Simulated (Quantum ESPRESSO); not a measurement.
Records of electronic-structure calculations.

```json
{"subject": "CaO (Lime): zone-centre phonons", "lattice_ang": [[-2.4133, 0.0, 2.4133], [0.0, 2.4133, 2.4133], [-2.4133, 2.4133, 0.0]], "atoms": [["Ca", 0.0, 0.0, 0.0], ["O", 0.5, 0.5, 0.5]], "method": "DFT PBE, scalar-relativistic, plane waves, PseudoDojo norm-conserving pseudopotentials", "program": "Quantum ESPRESSO 7.5", "settings_of_one_run": "cutoff 92 Ry, 8×8×8 k-mesh, fixed occupations, response threshold 1.00e-18, field response on, q point (0, 0, 0)", "notes": "These are harmonic frequencies at zero temperature: anharmonic shifts and linewidths and thermal expansion are left out.", "results": {"space_group_after_relaxation": "Fm-3m", "volume_per_atom": "14.1 Å³", "gap_on_the_k_mesh": "3.66 eV", "highest_optical_zone_centre_mode_no_lo_to_term": "255.4 cm⁻¹", "highest_mode_moved_by_the_lo_to_term": "538.6 cm⁻¹", "mean_high_frequency_dielectric_constant": "3.77", "largest_born_charge_in_size_third_of_the_trace": "2.35 e", "mean_static_dielectric_constant": "16.8", "imaginary_optical_modes_at_the_zone_centre_no_q_mesh_in_this_session": "none"}}
```

Measured cost of this study's runs, whether or not they are used above (PBE, CaO, 2 atoms), on shared hosts:

| program | run | k-mesh | cutoff | hardware | runs | wall time |
| --- | --- | --- | --- | --- | --- | --- |
| Quantum ESPRESSO's pw.x | SCF | 6×6×6 | 92 Ry | 4 MPI ranks of Intel Xeon Platinum 8488C (Sapphire Rapids) | 1 | 3.1 s |
| Quantum ESPRESSO's pw.x | cell relaxation | 8×8×8 | 110 Ry | 4 MPI ranks of Intel Xeon Platinum 8488C (Sapphire Rapids) | 1 | 23 s |
| Quantum ESPRESSO's pw.x | SCF | 8×8×8 | 92 Ry | 4 MPI ranks of Intel Xeon Platinum 8488C (Sapphire Rapids) | 6 | 5.4 to 7.6 s each |
| Quantum ESPRESSO's ph.x | phonons by linear response | 8×8×8 | 92 Ry | 4 MPI ranks of Intel Xeon Platinum 8488C (Sapphire Rapids) | 5 | 57 to 87 s each |
| Quantum ESPRESSO's dynmat.x | zone-centre modes, IR and Raman | 8×8×8 | 92 Ry | 1 thread of Intel Xeon Platinum 8488C (Sapphire Rapids) | 2 | 0.58 s each |

Each time is that of one step. Some steps read the files of earlier runs, which need not all be listed here.

[Host names and launcher messages were left out of these logs when they were recorded.]

[Logs are printed without paths, hosts, clocks, repeated set-up lines and the standing remarks that a program may print on its own settings, such as how far it seeks lower states.]

[Hosts, paths, dates, database ids (printed as entryN), source tags and the programs' standing remarks are cut or masked in the printed files.]
